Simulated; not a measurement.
# Band extrema and thermoelectric coefficients of La2O3

How do electrons and holes move in La2O3? Find the band edges, their curvature and the transport coefficients against doping.

Calculated with an electronic-structure code; DFT PBEsol, scalar-relativistic, plane waves, PAW; PAW set soft_1.

**1. The structure**

The structure is hexagonal, space group P-62m (No. 189). Conventional cell: a = 6.267 Å, b = 6.267 Å, c = 3.300 Å, α = 90.00°, β = 90.00°, γ = 120.00°. La has 6 O at 2.45 Å nearest. O has 4 La at 2.45 Å nearest. Farther neighbours and most contacts between anions are not listed.

Coordinates:

```cif
data_structure
_symmetry_space_group_name_H-M 'P 1'
_symmetry_Int_Tables_number 1
_cell_length_a 6.2668
_cell_length_b 6.2668
_cell_length_c 3.2998
_cell_angle_alpha 90.000
_cell_angle_beta 90.000
_cell_angle_gamma 120.000
_cell_volume 112.23
loop_
_atom_site_label
_atom_site_type_symbol
_atom_site_fract_x
_atom_site_fract_y
_atom_site_fract_z
_atom_site_occupancy
La1 La 0.33333 0.66667 0.50000 1
La2 La 0.66667 0.33333 0.50000 1
O3 O 0.49199 0.49199 0.00000 1
O4 O 0.00000 0.50801 0.00000 1
O5 O 0.50801 0.00000 0.00000 1
```

**2. A first look on a coarse mesh**

A cheap first run: it tells metal from semiconductor and sets the mesh and the occupations of what follows.

The input, input.yaml:

```yaml
crystal:
  lattice:
    - [6.2667802772, 0.0, 0.0]
    - [-3.1333901386, 5.42719092, 0.0]
    - [0.0, 0.0, 3.299766]
  atoms:
    - { symbol: La, position: [0.33333333, 0.66666667, 0.5] }
    - { symbol: La, position: [0.66666667, 0.33333333, 0.5] }
    - { symbol: O, position: [0.491986, 0.491986, 0.0] }
    - { symbol: O, position: [0.0, 0.508014, 0.0] }
    - { symbol: O, position: [0.508014, 0.0, 0.0] }
kpoints:
  mp_grid: { grid: [3, 3, 6] }
hamiltonian:
  xc: pbesol
  pseudopotentials: { kind: paw, paw: { folder: soft_1 }, xc_functional: pbe }
scf:
  occupations: { method: gaussian, width: 0.1 }
output:
  forces: true
  stress: true
  eigenvalues: true
basis:
  ecutwfc: 600.0
```

The run is started by

```bash
$ dft run input.yaml --threads 4 --pin off --max-ram 16384MiB --backend cpu --events-out ev --progress --plain --runs-dir out
```

Numbers of over 12 decimals in the logs are rounded to 6 here.

Log:

```text
Engine: dft, aarch64-unknown-linux-gnu
Pseudopotentials: kind: paw
Pseudopotential: La, paw, valence charge 11, recommended cutoff 420 eV (normal), soft_1/La.paw
Pseudopotential: O, paw, valence charge 6, recommended cutoff 420 eV (normal), soft_1/O.paw
Functional definition: PBEsol
  exchange = pbesol_x
  correlation = pbesol_c
Crystal: 5 atoms, lattice volume = 112.228 Å³
Basis set: ecut = 600 eV, 3781 PW (Γ), exchange–correlation on 108×108×54 points (8 copies of the dense FFT grid, shifted against one another)
Bands: 25, of which v1, the nominal top of the filled ones, is band 20 counted from 1 (19 counted from 0)
Symmetry: 12 space group operations
Space group: P-62m (ITA 189), of the structure as read, at distance tolerance 4.8e-5 Å
k-points: 12 of 54 (time reversal used)
Non-local potential: La, projectors of the file, l = 0: 3, l = 1: 2, l = 2: 2, l = 3: 3
Non-local potential: O, projectors of the file, l = 0: 2, l = 1: 2, l = 2: 1
PAW form: soft (Blöchl's): semilocal exchange-correlation on the pseudo side does not see the compensation charge
PAW frozen core: La, regenerated for the run's functional, and the local potential with it (the file was generated under x = pbe(κ = 0.804, μ = 0.219515), c = pbe(β = 0.066725))
PAW frozen core: O, regenerated for the run's functional, and the local potential with it (the file was generated under x = pbe(κ = 0.804, μ = 0.219515), c = pbe(β = 0.066725))
PAW one-centre angular grid: La, 590 points (default); XC on 64 Gauss nodes
PAW one-centre angular grid: O, 110 points (default); XC on 64 Gauss nodes
Initial density: superposition of atomic densities (chi_scale 0.1, normalization cell, long waves kept (reshape's long-wave potential 0.00 eV rms))
Initial wavefunctions: pseudopotential atomic-orbital guess
Functional: x = pbesol(κ = 0.804, μ = 0.123457), c = pbesol(β = 0.046)
SCF iter   1: F=—  HF=-14015.357869 eV  |F-HF|=—  |Δ(HF+E_count)|=         —  Δρ=5.95e-2  dr2=5.32e0  ethr=3.10e-3  ⟨swp⟩=4.2  Hψ=1310  notcnv=0
preconditioner: auto → Resta (q_TF=auto, 2.297 Å⁻¹)  ε∞=4.6  [insulator: Δε(μ)=0.692 eV  Ē_g=11.157 eV  σ=0.100 eV  W_gap=1.00  n_scr=26 (ndim 8)  ℏωp=21.0 eV  f_vac=0.093  D(μ)=0.00/eV (n_scr^D=0)  ε∞_Penn≈4.6]
SCF iter   2: F=—  HF=-14014.485678 eV  |F-HF|=—  |Δ(HF+E_count)|=   8.72e-1  Δρ=3.13e-2  dr2=2.22e0  ethr=3.10e-3  ⟨swp⟩=5.8  Hψ=910  notcnv=0  defer=10
SCF iter   3: F=—  HF=-14014.117330 eV  |F-HF|=—  |Δ(HF+E_count)|=   3.68e-1  Δρ=1.74e-2  dr2=8.30e-1  ethr=3.10e-3  ⟨swp⟩=3.4  Hψ=600  notcnv=0  defer=12
SCF iter   4: F=—  HF=-14013.916730 eV  |F-HF|=—  |Δ(HF+E_count)|=   2.01e-1  Δρ=7.67e-3  dr2=2.49e-1  ethr=2.08e-3  ⟨swp⟩=4.2  Hψ=426  notcnv=0  defer=11
SCF iter   5: F=—  HF=-14013.851975 eV  |F-HF|=—  |Δ(HF+E_count)|=   6.48e-2  Δρ=3.21e-3  dr2=3.64e-2  ethr=6.22e-4  ⟨swp⟩=5.6  Hψ=649  notcnv=0  defer=10
SCF iter   6: F=—  HF=-14013.862529 eV  |F-HF|=—  |Δ(HF+E_count)|=   1.06e-2  Δρ=7.70e-4  dr2=1.13e-3  ethr=9.11e-5  ⟨swp⟩=4.4  Hψ=676  notcnv=0  defer=10
SCF iter   7: F=—  HF=-14013.865440 eV  |F-HF|=—  |Δ(HF+E_count)|=   2.91e-3  Δρ=3.90e-4  dr2=2.29e-4  ethr=2.81e-6  ⟨swp⟩=2.5  Hψ=511  notcnv=0  defer=9
SCF iter   8: F=—  HF=-14013.866091 eV  |F-HF|=—  |Δ(HF+E_count)|=   6.51e-4  Δρ=4.65e-5  dr2=2.44e-6  ethr=5.72e-7  ⟨swp⟩=3.0  Hψ=593  notcnv=0  defer=9
SCF iter   9: F=—  HF=-14013.866172 eV  |F-HF|=—  |Δ(HF+E_count)|=   8.05e-5  Δρ=2.07e-5  dr2=5.90e-7  ethr=6.09e-9  ⟨swp⟩=3.0  Hψ=535  notcnv=0  defer=9
SCF iter  10: F=-14013.866173 eV  HF=-14013.866173 eV  |F-HF|=2.15e-8  |Δ(HF+E_count)|=   1.02e-6  Δρ=2.12e-6  dr2=4.75e-9  ethr=2.50e-10  ⟨swp⟩=17.4  Hψ=2322  notcnv=0
SCF 1 converged in 10 iterations: F = -14013.866173 eV  dr2 = 4.75e-9
  greatest PAW one-centre occupation: 0.971 electrons in one spin orbital (limit 2), on the La atom at site 1 (counted from 0), in its partial waves of l = 0
SCF converged after 10 iterations
Free energy (F): -14013.866173 eV
Harris-Foulkes:  -14013.866173 eV  (|F-HF|=2.15e-8)
Internal energy: -14013.866173 eV  (E = F + TS)
E sigma→0 (E₀):  -14013.866173 eV
Fermi energy:    6.694037 eV
--- Per-component energies (eV) ---
  E_band       = -176.583272
  E_kinetic    = 878.466922
  E_local      = -2720.743639  (includes V_loc(G=0)·N_el)
  E_nonlocal   = 335.489859
  E_hartree    = 1086.462908
  E_xc         = -498.360233
  E_vxc        = -564.699727  (∫ρ·V_xc dr)
  E_paw        = -11128.136522  (= ΣΔE_a)
  E_vpaw       = -278.021610  (= ΣTr[D̂ρ^β])
  E_aug_tail   = 0.000565  (compensation charges beyond the density's cutoff)
  E_ewald      = -1967.489969
  E_core_change = 0.443936  (= ΣΔE_core)
  E_smearing   = -0.000000  (= −TS)
  E_closure    = 0.000000  (closes the sum)
  Σ components = -14013.866173   (vs F -14013.866173, Δ=0.00e0)
--- Forces (eV/Å), atoms counted from 1 ---
  atom   1  La     0.00000000    -0.00000000     0.00000000
  atom   2  La    -0.00000000     0.00000000     0.00000000
  atom   3  O      0.03058804     0.05298004     0.00000000
  atom   4  O      0.03058804    -0.05298004     0.00000000
  atom   5  O     -0.06117608    -0.00000000     0.00000000
  max |Σ_I F_I| component: 2.78e-17 eV/Å
--- Stress (GPa, compression-positive) ---
        0.216332       0.000000       0.000000
        0.000000       0.216332       0.000000
        0.000000       0.000000      -3.578056
  P = ⅓ Tr σ = -1.0485 GPa (-10.485 kbar)
--- Band table (eV; the first three rows and the last of 12) ---
  k-point 0: bands = [... 16 lower, 4.9236, 4.9236, 5.2168, 5.4398, 7.4250, 9.4107, 9.8722, 9.8722, ... 1 higher]
  k-point 1: bands = [... 16 lower, 4.4659, 4.4659, 4.7948, 5.3089, 8.1377, 9.7478, 10.0643, 10.0643, ... 1 higher]
  k-point 2: bands = [... 16 lower, 4.5619, 4.5619, 5.2712, 5.5049, 9.4494, 10.1991, 10.3177, 10.3177, ... 1 higher]
  k-point 11: bands = [... 16 lower, 4.1955, 4.2644, 5.2245, 5.2245, 10.2863, 10.2863, 10.3259, 10.3259, ... 1 higher]
```

Run time: 2.4 s. Hardware: 4 threads of Arm Neoverse V2, shared host; peak memory 0.45 GiB; 7.1 s of CPU time.

A gap read on the k-mesh alone can miss the band edges.

This step gave:

| Quantity | Value |
| --- | --- |
| free energy | -14013.8662 eV |
| pressure | -1.048 GPa |
| energy per atom | -2802.7732 eV |
| volume per atom | 22.45 Å³/atom |
| VBM k | 0, 0, -0.5 |
| CBM k | 0, 0, 0 |
| gap on the ground-state mesh | 1.462 eV |
| direct gap on the ground-state mesh | 1.985 eV |

Force by atom:

| atom | x (eV/Å) | y (eV/Å) | z (eV/Å) | size |
| --- | --- | --- | --- | --- |
| La1 | 0.0000 | 0.0000 | 0.0000 | 0.0000 |
| La2 | 0.0000 | 0.0000 | 0.0000 | 0.0000 |
| O3 | 0.0306 | 0.0530 | 0.0000 | 0.0612 |
| O4 | 0.0306 | -0.0530 | 0.0000 | 0.0612 |
| O5 | -0.0612 | 0.0000 | 0.0000 | 0.0612 |

The cell starts stretched (-1.0 GPa), and the mesh shows a gap of 1.46 eV.

**3. Relaxing the structure**

Band edges move by tens of meV for each per cent of volume, so cell and ions are relaxed before anything is read from the bands.

input.yaml, the sections that differ from step 2:

```yaml
kpoints:
  mp_grid: { grid: [6, 6, 8] }
scf:
  occupations: { method: gaussian, width: 0.02 }
output:
  forces: true
  stress: true
  eigenvalues: true
  write_density: true
  write_potential: true
  elf: true
  volumetric_format: npy
relax:
  adjacent_minimum: "off"
  f_tol: 0.005
  max_steps: 80
  cell: { stress_tol: 0.05 }
# crystal, hamiltonian, basis: as in step 2
```

Log:

```text
[...]
Crystal: 5 atoms, lattice volume = 112.228 Å³
Basis set: ecut = 600 eV, 3781 PW (Γ), exchange–correlation on 108×108×54 points (8 copies of the dense FFT grid, shifted against one another)
Bands: 25, of which v1, the nominal top of the filled ones, is band 20 counted from 1 (19 counted from 0)
Symmetry: 12 space group operations
[...]
k-points: 35 of 288 (time reversal used)
[...]
SCF iter   1: F=—  HF=-14015.358861 eV  |F-HF|=—  |Δ(HF+E_count)|=         —  Δρ=5.95e-2  dr2=5.32e0  ethr=3.10e-3  ⟨swp⟩=4.7  Hψ=3861  notcnv=0
[...]
SCF iter  10: F=-14013.866432 eV  HF=-14013.866432 eV  |F-HF|=2.42e-8  |Δ(HF+E_count)|=   9.72e-7  Δρ=1.91e-6  dr2=4.08e-9  ethr=2.50e-10  ⟨swp⟩=23.2  Hψ=9706  notcnv=0
the search or the solves at the SCF's close seem to have found levels that the self-consistency loop had missed (the run counts 1). By its estimate they hold under 1e-12 electrons; where the run keeps them, the occupations were computed again with them
SCF 1 converged in 10 iterations: F = -14013.866432 eV  dr2 = 4.08e-9
[...]
relax step   1: F+E_penalty+E_count = -14013.86643236 eV  Δ(F+E_penalty+E_count) = +0.000e0 eV  max|allowed force component| = 6.126e-2 eV/Å  Δτ_max = 0.0000 Å  P = -1.049 GPa  Ω = 112.228 Å³  (10 SCF iters, dr2 threshold 1.00e-7 eV, accepted)
Crystal: 5 atoms, lattice volume = 111.574 Å³
Basis set: ecut = 600 eV, 3703 PW (Γ), exchange–correlation on 108×108×54 points (8 copies of the dense FFT grid, shifted against one another)
[...]
iter 1 solved again at ethr=6.70e-5 eV; its pass at ethr=3.10e-3 eV (dr2=2.68e-2 eV) is discarded
[...]
SCF iter   6: F=-14013.770047 eV  HF=-14013.770047 eV  |F-HF|=2.22e-7  |Δ(HF+E_count)|=   2.03e-6  Δρ=1.47e-5  dr2=1.56e-7  ethr=1.25e-9  ⟨swp⟩=15.5  Hψ=9245  notcnv=0
[...]
SCF 2 converged in 6 iterations: F = -14013.770047 eV  dr2 = 1.56e-7
  Residual-converged pass: ⟨swp⟩=1.1  Hψ=1018  notcnv=0  max |occ|·‖R‖ = 7.0e-9 eV (tolerance 1.0e-8 eV)  dr2=1.56e-7  dr2_onsite=1.30e-8  max |Δocc| = 0.0e0
[...]
relax step   2: F+E_penalty+E_count = -14013.77004683 eV  Δ(F+E_penalty+E_count) = +9.639e-2 eV  max|allowed force component| = 1.100e-3 eV/Å  Δτ_max = 0.0494 Å  P = +1.943 GPa  Ω = 111.574 Å³  energy of the carried Pulay correction = +1.957e-5 eV  (6 SCF iters, dr2 threshold 5.00e-7 eV, rejected (line search))
Crystal: 5 atoms, lattice volume = 111.950 Å³
Basis set: ecut = 600 eV, 3721 PW (Γ), exchange–correlation on 108×108×54 points (8 copies of the dense FFT grid, shifted against one another)
[...]
SCF iter  10: F=-14013.888379 eV  HF=-14013.888379 eV  |F-HF|=5.46e-11  |Δ(HF+E_count)|=  9.71e-10  Δρ=6.98e-8  dr2=4.94e-12  ethr=1.00e-12  ⟨swp⟩=11.2  Hψ=5806  notcnv=0
SCF 3 converged in 10 iterations: F = -14013.888379 eV  dr2 = 4.94e-12
relax step   3: F+E_penalty+E_count = -14013.88837906 eV  Δ(F+E_penalty+E_count) = -2.195e-2 eV  max|allowed force component| = 3.696e-2 eV/Å  Δτ_max = 0.0201 Å  P = -0.051 GPa  Ω = 111.950 Å³  energy of the carried Pulay correction = +8.297e-6 eV  (10 SCF iters, accepted)
[...]
relax step   4: F+E_penalty+E_count = -14013.88892744 eV  Δ(F+E_penalty+E_count) = -5.484e-4 eV  max|allowed force component| = 2.991e-2 eV/Å  Δτ_max = 0.0056 Å  P = +0.030 GPa  Ω = 111.883 Å³  energy of the carried Pulay correction = +1.031e-5 eV  (6 SCF iters, dr2 threshold 8.54e-8 eV, accepted)
[...]
relax step   5: F+E_penalty+E_count = -14013.89006855 eV  Δ(F+E_penalty+E_count) = -1.141e-3 eV  max|allowed force component| = 2.197e-3 eV/Å  Δτ_max = 0.0227 Å  P = -0.001 GPa  Ω = 111.899 Å³  energy of the carried Pulay correction = +9.840e-6 eV  (7 SCF iters, dr2 threshold 5.66e-8 eV, accepted)
[...]
SCF iter   1: F=—  HF=-14013.889967 eV  |F-HF|=—  |Δ(HF+E_count)|=         —  Δρ=1.72e-5  dr2=1.00e-8  ethr=1.82e-7  ⟨swp⟩=4.9  Hψ=7609  notcnv=0
eigensolver tolerance schedule: the retry pair's looser diagonalisation over-reported the residual by 7281.53 of it (diagonalisation noise at 0.75 of the residual, at the tolerance the schedule requests for it); recorded, not acted on — ethr = c·dr2/N_el stays at c = 1.0e-1
[...]
SCF iter   2: F=—  HF=-14013.890049 eV  |F-HF|=—  |Δ(HF+E_count)|=   8.18e-5  Δρ=8.72e-6  dr2=4.48e-9  ethr=2.50e-11  ⟨swp⟩=3.9  Hψ=2378  notcnv=0
[...]
SCF iter   5: F=-14013.890062 eV  HF=-14013.890062 eV  |F-HF|=6.46e-10  |Δ(HF+E_count)|=   7.65e-9  Δρ=1.59e-7  dr2=3.94e-11  ethr=1.00e-12  ⟨swp⟩=7.5  Hψ=5495  notcnv=0
SCF 6 converged in 5 iterations: F = -14013.890062 eV  dr2 = 3.94e-11
relax step   6: F+E_penalty+E_count = -14013.89006190 eV  Δ(F+E_penalty+E_count) = +6.650e-6 eV  max|allowed force component| = 2.203e-3 eV/Å  Δτ_max = 0.0000 Å  P = -0.001 GPa  Ω = 111.899 Å³  stress off target by 4.20e-3 GPa  SCF on the basis re-selected at this cell (its energy is not comparable with the rows above)  (5 SCF iters)
basis re-selected at this cell: Δ(F+E_penalty+E_count) = +6.650e-6 eV, ΔP = +0.000 GPa vs the last step (what re-selecting the basis moved, of the pressure what is left beyond the Pulay correction that the steps carried, after the strain that the cell walked since its last selection, with what the two solves' SCF thresholds leave and, on support functions, any second-order correction that the steps lacked; it is no m [...]
WARN: The input density's exchange-correlation potential varies sharply where the density is thin. Do not read a vacuum level from v_tot or v_xc, or from such a field of the output density. On a cell that repeats whose density bears no net charge and no dipole along the vacuum's axis use v_es (v_loc + v_h of the components); under efield.dipole_correction with no amplitude use v_es + v_field, which holds any external [...]
SCF converged after 5 iterations
Free energy (F): -14013.890062 eV
[...]
Internal energy: -14013.890062 eV  (E = F + TS)
E sigma→0 (E₀):  -14013.890062 eV
Fermi energy:    6.721679 eV
[...]
--- Forces (eV/Å), atoms counted from 1 ---
  atom   1  La     0.00000000    -0.00000000     0.00000000
  atom   2  La     0.00000000     0.00000000     0.00000000
  atom   3  O      0.00110171     0.00190821     0.00000000
  atom   4  O      0.00110171    -0.00190821     0.00000000
  atom   5  O     -0.00220342     0.00000000     0.00000000
  max |Σ_I F_I| component: 4.34e-18 eV/Å
--- Stress (GPa, compression-positive) ---
       -0.003988       0.000000       0.000000
        0.000000      -0.003988       0.000000
        0.000000       0.000000       0.004195
  P = ⅓ Tr σ = -0.0013 GPa (-0.013 kbar)
--- Band table (eV; the first three rows and the last of 35) ---
  k-point 0: bands = [... 16 lower, 4.9288, 4.9288, 5.1662, 5.4742, 7.4175, 9.4186, 9.9025, 9.9025, ... 1 higher]
  k-point 1: bands = [... 16 lower, 4.5919, 4.5919, 5.0704, 5.2218, 7.8776, 9.6464, 10.0290, 10.0290, ... 1 higher]
  k-point 2: bands = [... 16 lower, 4.3483, 4.3483, 4.5837, 5.3626, 8.8893, 10.0795, 10.2549, 10.2549, ... 1 higher]
  k-point 34: bands = [... 16 lower, 4.1649, 4.2600, 5.1980, 5.1980, 10.3316, 10.3316, 10.4133, 10.4133, ... 1 higher]
--- Relaxed structure (5 steps of the walk, 4 accepted, 1 SCFs on fresh bases) ---
  F+E_penalty+E_count = -14013.89006190 eV   max|allowed force component| = 2.203e-3 eV/Å   (the final SCF, on the basis selected at the relaxed cell)
  cell:  # Å, volume = 111.8986 Å³
    - [6.303326, 0.0, 0.0]
    - [-3.151663, 5.458841, 0.0]
    - [0.0, 0.0, 3.252030]
  atoms:
    - { symbol: La, position: [0.333333, 0.666667, 0.5] }
    - { symbol: La, position: [0.666667, 0.333333, 0.5] }
    - { symbol: O, position: [0.499711, 0.499711, 0.0] }
    - { symbol: O, position: [1.1102230246251565e-16, 0.500289, 0.0] }
    - { symbol: O, position: [0.500289, 0.0, 0.0] }
```

Elapsed: 30 s, on 4 threads; peak memory 0.55 GiB; 1.9 min of CPU time.

Relaxation path:

| step | energy less that of the first step (eV) | largest force component (eV/Å) | pressure (GPa) | volume (Å³) |
| --- | --- | --- | --- | --- |
| 1 | 0.0000 | 0.0613 | -1.05 | 112.23 |
| 2 | 0.0964 | 0.0011 | 1.94 | 111.57 |
| 3 | -0.0219 | 0.0370 | -0.05 | 111.95 |
| 4 | -0.0225 | 0.0299 | 0.03 | 111.88 |
| 5 | -0.0236 | 0.0022 | 0.00 | 111.90 |
| 6* | -0.0236 | 0.0022 | 0.00 | 111.90 |

Relaxation steps marked * repeat the geometry before them on a plane-wave basis chosen anew for their cell, so energy and pressure can jump there. Relaxation step 2 was tried and not accepted.

The run keeps the 12 symmetry operations that it works with, so distortions that break them were not tested.

| conventional cell, symmetrised | before | after | change |
| --- | --- | --- | --- |
| a (Å) | 6.267 | 6.303 | +0.6 % |
| b (Å) | 6.267 | 6.303 | +0.6 % |
| c (Å) | 3.300 | 3.252 | -1.4 % |
| volume (Å³/atom) | 22.45 | 22.38 | -0.3 % |

The atoms that moved most (Å, as changes of fractional coordinates times the final cell):

| atom | dx | dy | dz | length |
| --- | --- | --- | --- | --- |
| O5 | -0.049 | 0.000 | 0.000 | 0.049 |
| O3 | 0.024 | 0.042 | 0.000 | 0.049 |
| O4 | 0.024 | -0.042 | 0.000 | 0.049 |

Final coordinates:

```cif
data_structure
_symmetry_space_group_name_H-M 'P 1'
_symmetry_Int_Tables_number 1
_cell_length_a 6.3033
_cell_length_b 6.3033
_cell_length_c 3.2520
_cell_angle_alpha 90.000
_cell_angle_beta 90.000
_cell_angle_gamma 120.000
_cell_volume 111.90
loop_
_atom_site_label
_atom_site_type_symbol
_atom_site_fract_x
_atom_site_fract_y
_atom_site_fract_z
_atom_site_occupancy
La1 La 0.33333 0.66667 0.50000 1
La2 La 0.66667 0.33333 0.50000 1
O3 O 0.49971 0.49971 0.00000 1
O4 O 0.00000 0.50029 0.00000 1
O5 O 0.50029 0.00000 0.00000 1
```

Numbers from this step:

```yaml
free_energy: -14013.8901 eV
pressure: -0.001260 GPa
energy_per_atom: -2802.7780 eV
volume_per_atom: 22.38 Å³/atom
gap_on_the_ground_state_mesh: 1.392 eV
direct_gap_on_the_ground_state_mesh: 1.943 eV
```

Valence density in the ab plane at fractional z = 0.000, with atoms of O within 0.2 Å of it. It is the smooth field of the valence electrons, not physical close to the nuclei.

Ten steps, logarithmic in the rise over the least value, from '0' (0.0 e/Å³) to '9' (7.8 e/Å³), each cell a mean:
```
000002479974100000
000012467642000000
000012344321000000
001112222111000000
122212222222110000
344322222444210012
775422235775311135
986322358986311258
985212479985212479
753112478753223578
421012455432223455
110001233222222232
000001111122211111
000000011233211000
000000123565310000
000000146886310000
000001369985310000
```
Columns run along a (6.3 Å), rows up along b (6.3 Å). Atoms in or near the plane, at fractional coordinates: O at (0.50, 0.50), O at (0.00, 0.50), O at (0.50, 0.00).

ELF in the ab plane at fractional z = 0.000, with atoms of O within 0.2 Å of it. It is the smooth field of the valence electrons, not physical close to the nuclei.

Ten even steps from '0' (0.00) to '9' (0.81), each cell a mean:
```
000026997798520000
000026999984100000
000013677531000000
121001222101121000
554200000135541003
898510013788741036
999610148999830269
689610489689711599
598402796598302796
996115999984103899
962026899841003799
630025775200002577
200023321011100233
000000002355310001
000000147999731000
000002589999841000
000014897489741000
```
Columns run along a (6.3 Å), rows up along b (6.3 Å). Atoms in or near the plane, at fractional coordinates: O at (0.50, 0.50), O at (0.00, 0.50), O at (0.50, 0.00).

Electrostatic potential energy in the ab plane at fractional z = 0.000, with atoms of O within 0.2 Å of it. With pseudopotentials it is smooth inside the atoms' cores, unlike the true potential.

Ten even steps from '0' (-32 eV) to '9' (12 eV), each cell a mean:
```
999999830049999999
999999953699999999
999999988999999999
999999889999999999
999998888999999999
999988889999999999
437988887437999998
005988972006999972
028999830028999830
279999831278888831
999999987888888977
999999999988889999
999999999988899999
999999999999999999
999999999768999999
999999995116999999
999999960017999999
```
Columns run along a (6.3 Å; values clipped at the 3rd and 97th percentile), rows up along b (6.3 Å). Atoms in or near the plane, at fractional coordinates: O at (0.50, 0.50), O at (0.00, 0.50), O at (0.50, 0.00).

(Part 1 of 3 ends here.)

[Launcher and loader lines and one remark on files are left out of these logs.]

[Logs are printed without paths, hosts, clocks, repeated set-up lines and the standing remarks that a program may print on its own settings, such as how far it seeks lower states.]

[Hosts, paths, dates, database ids (printed as entryN), source tags and the programs' standing remarks are cut or masked in the printed files.]
